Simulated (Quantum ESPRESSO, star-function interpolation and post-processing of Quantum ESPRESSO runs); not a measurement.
# Optimum electron density and thermoelectric power factor of n-type zinc-blende CdS at 600 K

## Problem

Adding electrons to a semiconductor raises its conductivity $\sigma$ but lowers its thermopower $S$. The power factor $S^2\sigma$, which governs the electrical power obtainable from a given temperature difference, therefore has a maximum at some doping. Consider zinc-blende CdS (space group F-43m), whose conduction band has a single isotropic valley at $\Gamma$. The relaxation time $\tau$ is taken as constant, and the dopants supply electrons without changing the bands.

The band data come from a density-functional calculation in the local-density approximation (LDA), with a starting structure from the Crystallography Open Database.

| quantity | symbol | value | unit | origin |
| --- | --- | --- | --- | --- |
| temperature | $T$ | 600 | K | chosen condition |
| band mass of the conduction valley at the Γ point (isotropic) | $m^*$ | 0.101 | m₀ | computed [1] |
| number of equivalent valleys | $g$ | 1 | – | computed [1] |
| relaxation time for the last step | $\tau$ | 10 | fs | chosen condition |
| non-parabolicity α of E(1 + αE) = ħ²k²/2m, from the computed band at two small steps from the extremum, mean over the light directions, conduction valley (context) | $\alpha$ | 1.1 | 1/eV | computed [1] |
| fundamental gap, direct, from the Γ point to the Γ point (context) | $E_g$ | 0.901 | eV | computed [1] |

[1] Computed: Quantum ESPRESSO 7.5, DFT LDA, scalar-relativistic, plane waves, GBRV ultrasoft pseudopotentials.

Constants: $h$ = 6.6261×10⁻³⁴ J s; $k_B$ = 1.3806×10⁻²³ J/K; $m_0$ = 9.1094×10⁻³¹ kg; $e$ = 1.6022×10⁻¹⁹ C.

1. Derive $S^2\sigma/\tau$ for parabolic valleys and separate the material's part from a universal function of the reduced Fermi level $\eta=\mu/k_BT$, with $\mu$ measured from the band edge.
2. Find the $\eta$ at which this function is largest. Would Boltzmann statistics have sufficed?
3. Find the best electron density at 600 K, the thermopower and $S^2\sigma/\tau$ there, and the power factor for $\tau=10$ fs.
4. Compare with transport computed from the full bands. Can the non-parabolicity $\alpha$ explain the difference?

## From the Boltzmann equation to a universal function

Let $f_0$ be the Fermi function, $D(E)$ the density of states with both spins, and $\mathcal E$ the electric field including the gradient of $\mu/e$. To first order in the field and the temperature gradient, the relaxation-time Boltzmann equation gives

$$\delta f=-\tau v_x\left(-\frac{\partial f_0}{\partial E}\right)\left[e\mathcal E+\frac{E-\mu}{T}\frac{dT}{dx}\right].$$

The current is $-e$ times the sum of $v_x\,\delta f$ over states. Setting $dT/dx=0$ gives $\sigma$, and setting the current to zero gives $S$:

$$\frac{\sigma}{\tau}=e^2\int D v_x^2\left(-\frac{\partial f_0}{\partial E}\right)dE,$$

$$S=-\frac{1}{eT}\,\frac{\int D v_x^2(E-\mu)(-\partial f_0/\partial E)\,dE}{\int D v_x^2(-\partial f_0/\partial E)\,dE}.$$

For $g$ parabolic valleys,

$$D=\frac{g}{2\pi^2}\left(\frac{2m_d}{\hbar^2}\right)^{3/2}E^{1/2},\qquad \langle v_x^2\rangle=\frac{2E}{3m_c}.$$

In general $m_d$ is the geometric mean of the three principal masses and $m_c$ their harmonic mean. With $x=E/k_BT$ and

$$F_j(\eta)=\frac{1}{\Gamma(j+1)}\int_0^\infty\frac{x^j\,dx}{1+e^{x-\eta}},$$

the density is

$$n=\int D f_0\,dE=N F_{1/2}(\eta),\qquad N=2g\left(\frac{2\pi m_dk_BT}{h^2}\right)^{3/2}.$$

Integration by parts gives $\int E^{3/2}(-\partial f_0/\partial E)\,dE=\tfrac32\int E^{1/2}f_0\,dE$, hence

$$\frac{\sigma}{\tau}=\frac{ne^2}{m_c}.$$

The same step on the numerator of $S$ gives $\tfrac52\int E^{3/2}f_0\,dE$. Since $\Gamma(5/2)=\tfrac32\Gamma(3/2)$,

$$|S|=\frac{k_B}{e}\left[\frac52\frac{F_{3/2}}{F_{1/2}}-\eta\right].$$

The charge cancels in the product:

$$\frac{S^2\sigma}{\tau}=\frac{k_B^2N}{m_c}\,\varphi(\eta),\qquad \varphi=F_{1/2}\left[\frac52\frac{F_{3/2}}{F_{1/2}}-\eta\right]^2.$$

The material enters through $N/m_c\propto g\,m_d^{3/2}/m_c$. The best $\eta$ is common to all parabolic bands at constant $\tau$.

## The best Fermi level

In the Boltzmann limit every $F_j$ becomes $e^\eta$, so $\varphi=e^\eta(5/2-\eta)^2$. Its derivative vanishes at $5/2-\eta=2$, or $\eta=1/2$. There $e^\eta$ is roughly 1.6, whereas the first row below gives $F_{1/2}=1.1173$. The approximation has failed at its own maximum, and the Fermi integrals are needed.

The universal function φ(η) (normalised Fermi-Dirac integrals F_j(η) = [1/Γ(j+1)] ∫₀^∞ x^j dx/(1 + e^{x−η}) by numerical quadrature):

| η | F_{1/2} | F_{3/2} | φ |
| --- | --- | --- | --- |
| 0.50000 | 1.1173 | 1.3336 | 6.8935 |
| 1.5000 | 2.1449 | 2.9277 | 7.8453 |
| 2.3000 | 3.2816 | 5.0803 | 8.0919 |
| 2.5000 | 3.6070 | 5.7689 | 8.0986 |
| 2.7000 | 3.9479 | 6.5241 | 8.0883 |
| 3.5000 | 5.4580 | 10.271 | 7.9214 |

A finer tabulation puts the maximum at $\eta^*=2.47$; a parabola through the three highest rows reproduces this to about a hundredth. Quadrature there gives $F_{1/2}=3.56$ and $\varphi^*=8.10$. The Fermi level thus lies inside the band.

## Density and power factor of CdS

The valley is isotropic, so

$$m_d=(0.101^3)^{1/3}\,m_0=0.101\,m_0,\qquad m_c=\frac{3}{3/0.101}\,m_0=0.101\,m_0.$$

At 600 K, $2\pi m_0k_BT/h^2=1.080\times10^{17}$ m⁻², and

$$N=2\times1\times0.101^{3/2}\times(1.080\times10^{17})^{3/2}\ \text{m}^{-3}=2.28\times10^{18}\ \text{cm}^{-3},$$

where 1 m⁻³ = 10⁻⁶ cm⁻³. The best density is

$$n^*=2.28\times10^{18}\times3.56=8.12\times10^{18}\ \text{cm}^{-3}.$$

The bracket in $|S|$ equals $\sqrt{\varphi/F_{1/2}}$, so

$$|S^*|=8.617\times10^{-5}\ \text{V/K}\times\sqrt{\frac{8.10}{3.56}}=130\ \mu\text{V/K}.$$

With $N$ in m⁻³ and $m_c=9.200\times10^{-32}$ kg,

$$\left(\frac{S^2\sigma}{\tau}\right)^*=\frac{(1.3806\times10^{-23})^2\times2.28\times10^{24}\times8.10}{9.200\times10^{-32}}=3.83\times10^{10}\ \frac{\text{W}}{\text{m K}^2\,\text{s}}.$$

For $\tau=10$ fs $=10^{-14}$ s, and with 1 W/(m K²) = 10⁴ μW/(cm K²),

$$S^2\sigma=3.83\times10^{10}\times10^{-14}\times10^4=3.83\ \mu\text{W/(cm K}^2).$$

The maximum is broad. Between $\eta=1.5$ and $3.5$ the density changes by a factor of about 2.5, while $\varphi$ stays within roughly 3 % of its peak.

| step | symbol | value | unit |
| --- | --- | --- | --- |
| density-of-states mass of one valley | $m_d$ | 0.101 | m₀ |
| conductivity mass | $m_c$ | 0.101 | m₀ |
| effective density of states | $N$ | 2.28×10¹⁸ | cm⁻³ |
| reduced Fermi level at the maximum | $\eta^*$ | 2.47 | – |
| F_{1/2} at the maximum | $F_{1/2}$ | 3.56 | – |
| φ at the maximum | $\varphi^*$ | 8.10 | – |
| best carrier density | $n^*$ | 8.12×10¹⁸ | cm⁻³ |
| size of the thermopower there | $∣S^*∣$ | 130 | μV/K |
| largest S²σ/τ | $(S^2\sigma/\tau)^*$ | 3.83×10¹⁰ | W/(m K² s) |
| power factor at the chosen τ | $S^2\sigma$ | 3.83 | μW/(cm K²) |

## Comparison with the full bands

The reference solves the same transport problem, also at constant $\tau$ and with rigid bands, but uses the interpolated LDA bands in place of a parabola.

S²σ/τ of the full bands against density (computed: star-function interpolation and post-processing of Quantum ESPRESSO runs, DFT LDA, scalar-relativistic, plane waves, GBRV ultrasoft pseudopotentials):

| density (cm⁻³) | S²σ/τ (W/(m K² s)) |
| --- | --- |
| 1.00×10¹⁸ | 2.00×10¹⁰ |
| 3.00×10¹⁸ | 3.01×10¹⁰ |
| 1.00×10¹⁹ | 3.57×10¹⁰ |
| 3.00×10¹⁹ | 3.16×10¹⁰ |
| 1.00×10²⁰ | 2.42×10¹⁰ |

Its maximum is the vertex of a parabola in $\ln(S^2\sigma/\tau)$ against $\log n$ through the three highest points. This fixes the density to some ten per cent.

| quantity | estimate | reference | unit | estimate less reference |
| --- | --- | --- | --- | --- |
| best density | 8.12×10¹⁸ | 1.0×10¹⁹ (a) | cm⁻³ | −1.88×10¹⁸ (−18.8 %) |
| largest S²σ/τ | 3.83×10¹⁰ | 3.57×10¹⁰ (a) | W/(m K² s) | +2.6×10⁹ (+7.3 %) |

(a) Full calculation: star-function interpolation and post-processing of Quantum ESPRESSO runs, DFT LDA, scalar-relativistic, plane waves, GBRV ultrasoft pseudopotentials.

The parabolic estimate puts the maximum slightly too high and at too low a density. To test non-parabolicity as the cause, write $\gamma(E)=E(1+\alpha E)=\hbar^2k^2/2m^*$. Then $D\propto k^2\,dk/dE\propto\gamma^{1/2}\gamma'$ and $v^2\propto\gamma/\gamma'^2$. Relative to the parabola,

$$D:\ (1+\alpha E)^{1/2}(1+2\alpha E),\qquad Dv^2:\ \frac{(1+\alpha E)^{3/2}}{1+2\alpha E}.$$

Near the optimum the mean electron energy is roughly 0.12 eV, and the mean energy weighted by contribution to the conductivity is roughly 0.2 eV. The first factor is then about 1.3, so the same Fermi level holds about a third more electrons. The second is about 0.94, and its slow fall with energy also trims the thermopower a little. Both shifts have the sign and about the size of the differences found. This argues for non-parabolicity as the main cause; no further valley was found near the edge.

## What the result says about CdS

The non-parabolicity reflects the direct gap. For a conduction state at energy 0 and a valence state at $-E_g$, coupled by $Pk$ and with the free-electron term neglected, $E(E+E_g)=P^2k^2$. Division by $E_g$ gives $\alpha=1/E_g$ and $m^*\propto E_g/P^2$. The computed $\alpha$ and gap obey the first relation closely.

The LDA gap is far below that of real CdS, so the real valley should be heavier and more nearly parabolic. The comparison cannot reveal this error, because both sides use the same bands. At fixed $\tau$, $n^*\propto m^{*3/2}$ and $(S^2\sigma/\tau)^*\propto m^{*1/2}$. A mass larger by half, a plausible LDA error here, would raise the density by about 80 % but the height by only about 20 %.

The larger reservation concerns $\tau$. CdS is polar, and its electrons scatter strongly from optical phonons at a rate that depends on energy. The power factor in μW/(cm K²) therefore shows the scale for a chosen 10 fs and does not predict a measured value. For this single light valley, the parabolic formula is reliable for the height at given $\tau$ and puts the best doping about a fifth below the full-band result.

Measured cost of this study's runs, whether or not they are used above (Quantum ESPRESSO's pw.x, LDA, CdS, 2 atoms, cutoff 40 Ry), all on 4 MPI ranks of Arm Neoverse V2, shared host:

| run | k-mesh | dense mesh | wall time |
| --- | --- | --- | --- |
| cell relaxation | 6×6×6 | – | 9.8 s |
| SCF | 6×6×6 | – | 2.5 s |
| states at fixed density | 14×14×14 | 14×14×14 | 9.2 s |
| bands at fixed density | – | – | 9.3 s |

Each time is that of one step. Some steps read the files of earlier runs, which need not all be listed here.
